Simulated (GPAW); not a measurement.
# Local fields in the dielectric function of AlP (F-43m), part 2 of 2

What do local fields and a kernel do to the response of AlP (F-43m)?

GPAW 26.7.0; PBE and many-body steps on it, plane waves.

So far. Step 3 (RPA response): The static value is 7.80. Step 4 (ALDA response): The static value is 8.27.

The database entry behind the starting cell differs from later determinations by our own check (0.1 to 0.3 % short, probably kX units), so it need not match the best structure at ambient conditions.

**5. RPA response, local-field cutoff (8×8×8 mesh, 53 bands, screening to 100 eV, broadening 0.2 eV)**

This step: linear response, RPA, on PBE, plane waves, PAW.

File run.py:

```python
import json
import numpy as np
from gpaw.mpi import world
from gpaw.response.df import DielectricFunction

df = DielectricFunction('full.gpw',
    ecut=100,
    nbands=53,
    eta=0.2,
    frequencies={'type': 'nonlinear', 'domega0': 0.05, 'omega2': 10.0},
    intraband=False,
    txt='df.txt')
res = {'optical': {}, 'eels': []}
for d in 'x':
    y0, y = df.get_dielectric_function(direction=d, xc='RPA', filename=None)
    res['optical'][d] = [y0.real, y0.imag, y.real, y.imag]
res['w'] = df.get_frequencies()
for q_c in [[0.5, 0, 0]]:
    res['eels'].append(df.get_eels_spectrum(q_c=q_c, xc='RPA', filename=None))

if world.rank == 0:
    with open('result.json', 'w') as f:
        json.dump(res, f, default=lambda x: x.tolist())
```

Started as:

```console
> mpirun -n 4 gpaw python run.py
```

Numbers of over 12 decimals in the logs are rounded to 6 here.

The program printed:

```text
Using integrator: PointIntegrator
NonLinearFrequencyDescriptor(from 0.000 to 70.750 eV, 361 points)
Nonperiodic BCs:  [False False False]
Using integrator: PointIntegrator
NonLinearFrequencyDescriptor(from 0.000 to 70.750 eV, 361 points)
Nonperiodic BCs:  [False False False]

Calculating chi0 body with:
    Ground state adapter containing:
    Number of spins: 1
    Number of kpoints: 512
    Number of irreducible kpoints: 29
    Number of completely occupied states: 4
    Number of partially occupied states: 4
    Occupied states memory: 0.48828125 M / cpu

    Linear response parametrization:
    q_c: [0.0, 0.0, 0.0]
    Number of frequency points: 361
    Planewave cutoff: 100.0
    Number of bands: 53
    Number of planewaves: 89
    Broadening (eta): 0.2
    comm.size: 4
    kncomm.size: 4
    blockcomm.size: 1

    Memory estimate of potentially large arrays:
        chi0_wGG: 43.632217 M / cpu
Integrating chi0 body.

Symmetries of q_c:
    Direct symmetries (Uq -> q): 24
    Indirect symmetries (TUq -> q): 24
In total 48 allowed symmetries.

  [... matrices ...]
29 groups of equivalent kpoints. 94.3359375% reduction.

Integral kind: spectral function

Calculating chi0 optical extensions with:
    Ground state adapter containing:
    Number of spins: 1
    Number of kpoints: 512
    Number of irreducible kpoints: 29
    Number of completely occupied states: 4
    Number of partially occupied states: 4
    Occupied states memory: 0.48828125 M / cpu

    Linear response parametrization:
    Number of frequency points: 361
    Planewave cutoff: 100.0
    Number of bands: 53
    Number of planewaves: 89
    Broadening (eta): 0.2
Integrating chi0 head and wings.

Symmetries of q_c:
    Direct symmetries (Uq -> q): 24
    Indirect symmetries (TUq -> q): 24
In total 48 allowed symmetries.

  [... matrices ...]
29 groups of equivalent kpoints. 94.3359375% reduction.

Integral kind: spectral function wings

Calculating chi0 body with:
    Ground state adapter containing:
    Number of spins: 1
    Number of kpoints: 512
    Number of irreducible kpoints: 29
    Number of completely occupied states: 4
    Number of partially occupied states: 4
    Occupied states memory: 0.48828125 M / cpu

    Linear response parametrization:
    q_c: [0.5, 0.0, 0.0]
    Number of frequency points: 361
    Planewave cutoff: 100.0
    Number of bands: 53
    Number of planewaves: 90
    Broadening (eta): 0.2
    comm.size: 4
    kncomm.size: 4
    blockcomm.size: 1

    Memory estimate of potentially large arrays:
        chi0_wGG: 44.618225 M / cpu
Integrating chi0 body.

Symmetries of q_c:
    Direct symmetries (Uq -> q): 6
    Indirect symmetries (TUq -> q): 6
In total 12 allowed symmetries.

  [... matrices ...]
65 groups of equivalent kpoints. 87.3046875% reduction.

Integral kind: spectral function
```

It took 4.8 s on 4 MPI ranks of Intel Xeon 6975P-C (Granite Rapids), shared host; peak memory 1.3 GiB.

Numbers from this step:

```yaml
eps_at_zero_frequency: 7.651
the_same_without_local_fields: 8.840
```

The static value is 7.65.

The ε₂ has structure finer than the step of the table below, so its rows give means over 1 eV, whole bins alone (the curve runs from 0 to 39.8 eV). Peaks (eV: height): xx, no local fields 4.4: 28.3, 5.6: 16.0; xx, local fields 4.4: 21.6, 5.6: 11.6.

RPA, broadening 0.2 eV. The ε₂ by photon energy; means over each step:

```
photon energy (eV)  xx, no local fields  xx, local fields
                 1                0.158             0.128
                 2                0.472             0.379
                 3                 2.51              2.03
                 4                 16.8              12.9
                 5                 15.1              12.3
                 6                 12.3              10.3
                 7                 5.53              5.79
                 8                 2.80              2.70
                 9                 2.27              2.52
                10                 1.49              1.86
                11                0.862              1.22
                12                0.563             0.802
                13                0.395             0.547
                14                0.379             0.474
                15                0.283             0.394
                16                0.213             0.308
                17                0.165             0.305
                18                0.142             0.248
                19                0.100             0.224
                20               0.0674             0.140
                21               0.0707             0.123
                22               0.0657             0.129
                23               0.0468            0.0977
                24               0.0388            0.0885
                25               0.0379            0.0971
                26               0.0282            0.0939
                27               0.0237            0.0797
                28               0.0243            0.0718
                29               0.0227            0.0499
                30               0.0207            0.0375
                31               0.0170            0.0276
                32               0.0173            0.0238
                33               0.0164            0.0201
                34               0.0133            0.0160
                35               0.0142            0.0149
                36               0.0135            0.0143
                37               0.0125            0.0123
                38               0.0149            0.0128
                39               0.0167            0.0146
```

**6. RPA response, fewer bands (8×8×8 mesh, 6 bands, screening to 50 eV, broadening 0.2 eV)**

run.py: that of step 5 with these lines changed.

```diff
@@ -6,4 +6,4 @@
 df = DielectricFunction('full.gpw',
-    ecut=100,
-    nbands=53,
+    ecut=50,
+    nbands=6,
     eta=0.2,
@@ -17,3 +17,3 @@
 res['w'] = df.get_frequencies()
-for q_c in [[0.5, 0, 0]]:
+for q_c in []:
     res['eels'].append(df.get_eels_spectrum(q_c=q_c, xc='RPA', filename=None))
```

Started as:

```console
> mpirun -n 4 gpaw python run.py
```

The program printed:

```text
Using integrator: PointIntegrator
NonLinearFrequencyDescriptor(from 0.000 to 17.813 eV, 206 points)
Nonperiodic BCs:  [False False False]
Using integrator: PointIntegrator
NonLinearFrequencyDescriptor(from 0.000 to 17.813 eV, 206 points)
Nonperiodic BCs:  [False False False]

Calculating chi0 body with:
    Ground state adapter containing:
    Number of spins: 1
    Number of kpoints: 512
    Number of irreducible kpoints: 29
    Number of completely occupied states: 4
    Number of partially occupied states: 4
    Occupied states memory: 0.48828125 M / cpu

[...]
Number of spins: 1
    Number of kpoints: 512
    Number of irreducible kpoints: 29
    Number of completely occupied states: 4
    Number of partially occupied states: 4
    Occupied states memory: 0.48828125 M / cpu

    Linear response parametrization:
    Number of frequency points: 206
    Planewave cutoff: 50.0
    Number of bands: 6
    Number of planewaves: 27
    Broadening (eta): 0.2
Integrating chi0 head and wings.

Symmetries of q_c:
    Direct symmetries (Uq -> q): 24
    Indirect symmetries (TUq -> q): 24
In total 48 allowed symmetries.

  [... matrices ...]
29 groups of equivalent kpoints. 94.3359375% reduction.

Integral kind: spectral function wings
```

Run time: 3.1 s. Hardware: 4 MPI ranks; peak memory 0.56 GiB.

Numbers from this step:

| Quantity | Value |
| --- | --- |
| ε at zero frequency | 7.114 |
| the same without local fields | 7.708 |

**7. RPA response, scissors (8×8×8 mesh, 53 bands, screening to 50 eV, broadening 0.2 eV)**

run.py: that of step 6 with these lines changed.

```diff
@@ -7,3 +7,3 @@
     ecut=50,
-    nbands=6,
+    nbands=53,
     eta=0.2,
@@ -11,2 +11,3 @@
     intraband=False,
+    eshift=1.0,
     txt='df.txt')
```

Started as:

```console
> mpirun -n 4 gpaw python run.py
```

The program printed:

```text
Using integrator: PointIntegrator
NonLinearFrequencyDescriptor(from 0.000 to 70.750 eV, 361 points)
Nonperiodic BCs:  [False False False]
Using integrator: PointIntegrator
NonLinearFrequencyDescriptor(from 0.000 to 70.750 eV, 361 points)
Nonperiodic BCs:  [False False False]

Calculating chi0 body with:
    Ground state adapter containing:
    Number of spins: 1
    Number of kpoints: 512
    Number of irreducible kpoints: 29
    Number of completely occupied states: 4
    Number of partially occupied states: 4
    Occupied states memory: 0.48828125 M / cpu

[...]
Number of spins: 1
    Number of kpoints: 512
    Number of irreducible kpoints: 29
    Number of completely occupied states: 4
    Number of partially occupied states: 4
    Occupied states memory: 0.48828125 M / cpu

    Linear response parametrization:
    Number of frequency points: 361
    Planewave cutoff: 50.0
    Number of bands: 53
    Number of planewaves: 27
    Broadening (eta): 0.2
Integrating chi0 head and wings.

Symmetries of q_c:
    Direct symmetries (Uq -> q): 24
    Indirect symmetries (TUq -> q): 24
In total 48 allowed symmetries.

  [... matrices ...]
29 groups of equivalent kpoints. 94.3359375% reduction.

Integral kind: spectral function wings
```

Run time: 3.4 s. Hardware: 4 MPI ranks; peak memory 0.56 GiB; 13 s of CPU time.

This step gave:

```yaml
eps_at_zero_frequency: 6.718
the_same_without_local_fields: 7.522
```

The static value is 6.72.

**8. RPA response, q off the mesh (8×8×8 mesh, 53 bands, screening to 30 eV, broadening 0.2 eV)**

run.py: that of step 7 with these lines changed.

```diff
@@ -6,3 +6,3 @@
 df = DielectricFunction('full.gpw',
-    ecut=50,
+    ecut=30,
     nbands=53,
@@ -11,3 +11,2 @@
     intraband=False,
-    eshift=1.0,
     txt='df.txt')
@@ -18,3 +17,3 @@
 res['w'] = df.get_frequencies()
-for q_c in []:
+for q_c in [[0.137, 0, 0]]:
     res['eels'].append(df.get_eels_spectrum(q_c=q_c, xc='RPA', filename=None))
```

Started as:

```console
> mpirun -n 4 gpaw python run.py
```

The program printed:

```text
Using integrator: PointIntegrator
NonLinearFrequencyDescriptor(from 0.000 to 70.750 eV, 361 points)
Nonperiodic BCs:  [False False False]
Using integrator: PointIntegrator
NonLinearFrequencyDescriptor(from 0.000 to 70.750 eV, 361 points)
Nonperiodic BCs:  [False False False]

Calculating chi0 body with:
    Ground state adapter containing:
    Number of spins: 1
    Number of kpoints: 512
    Number of irreducible kpoints: 29
    Number of completely occupied states: 4
    Number of partially occupied states: 4
    Occupied states memory: 0.48828125 M / cpu

[...]
Number of frequency points: 361
    Planewave cutoff: 30.0
    Number of bands: 53
    Number of planewaves: 15
    Broadening (eta): 0.2
    comm.size: 4
    kncomm.size: 4
    blockcomm.size: 1

    Memory estimate of potentially large arrays:
        chi0_wGG: 1.239395 M / cpu
Integrating chi0 body.

Symmetries of q_c:
    Direct symmetries (Uq -> q): 6
    Indirect symmetries (TUq -> q): 0
In total 6 allowed symmetries.

  [... matrices ...]
120 groups of equivalent kpoints. 76.5625% reduction.

Integral kind: spectral function

--- the script ended with ---
ValueError: Requested k-point is not on the grid. Please check that your q-points of interest are commensurate with the k-point grid.
```

Run time: 13 s. Hardware: 4 MPI ranks; peak memory 0.91 GiB.

The run stopped with an error after 13 s.

The program's words: ValueError: Requested k-point is not on the grid. Please check that your q-points of interest are commensurate with the k-point grid.

The fault put into this input: q off the mesh.

**9. The runs together**

Times are wall times on 4 MPI ranks of Intel Xeon 6975P-C (Granite Rapids), shared host, good to a factor of about two.

```
                                                                                            run  ε(0)  without local fields   time
                                                                                   RPA response  7.80                  8.84  6.3 s
                                                                                  ALDA response  8.27                  8.84  4.5 s
RPA response, local-field cutoff (8×8×8 mesh, 53 bands, screening to 100 eV, broadening 0.2 eV)  7.65                  8.84  4.8 s
         RPA response, fewer bands (8×8×8 mesh, 6 bands, screening to 50 eV, broadening 0.2 eV)  7.11                  7.71  3.1 s
           RPA response, scissors (8×8×8 mesh, 53 bands, screening to 50 eV, broadening 0.2 eV)  6.72                  7.52  3.4 s
```

**10. What came out**

- RPA response: ε(0) 7.80
- ALDA response: ε(0) 8.27
- RPA response, local-field cutoff (8×8×8 mesh, 53 bands, screening to 100 eV, broadening 0.2 eV): ε(0) 7.65
- RPA response, fewer bands (8×8×8 mesh, 6 bands, screening to 50 eV, broadening 0.2 eV): ε(0) 7.11
- RPA response, scissors (8×8×8 mesh, 53 bands, screening to 50 eV, broadening 0.2 eV): ε(0) 6.72

**Reading.** In the optical limit the electronic ε(0) is 7.80, against 8.84 without local fields. ALDA response: ε(0) = 8.27. RPA response, local-field cutoff (8×8×8 mesh, 53 bands, screening to 100 eV, broadening 0.2 eV): ε(0) = 7.65. RPA response, fewer bands (8×8×8 mesh, 6 bands, screening to 50 eV, broadening 0.2 eV): ε(0) = 7.11. RPA response, scissors (8×8×8 mesh, 53 bands, screening to 50 eV, broadening 0.2 eV): ε(0) = 6.72. ε(0) converges slowly with a Γ-centred mesh, and this one is not shown settled. Unless a shift is named, the levels are those of the density functional, and only a kernel with a long-range part can bind an exciton.

[Paths, hosts, dates, memory and timing lines, banners, echoed tables and standing remarks are left out of the program output.]

[Logs are printed without paths, hosts, clocks, repeated set-up lines and the standing remarks that a program may print on its own settings, such as how far it seeks lower states.]

[Runs of the session that timed out or met a known fault of the program may be left out.]

[Hosts, paths, dates, database ids (printed as entryN), source tags and the programs' standing remarks are cut or masked in the printed files.]
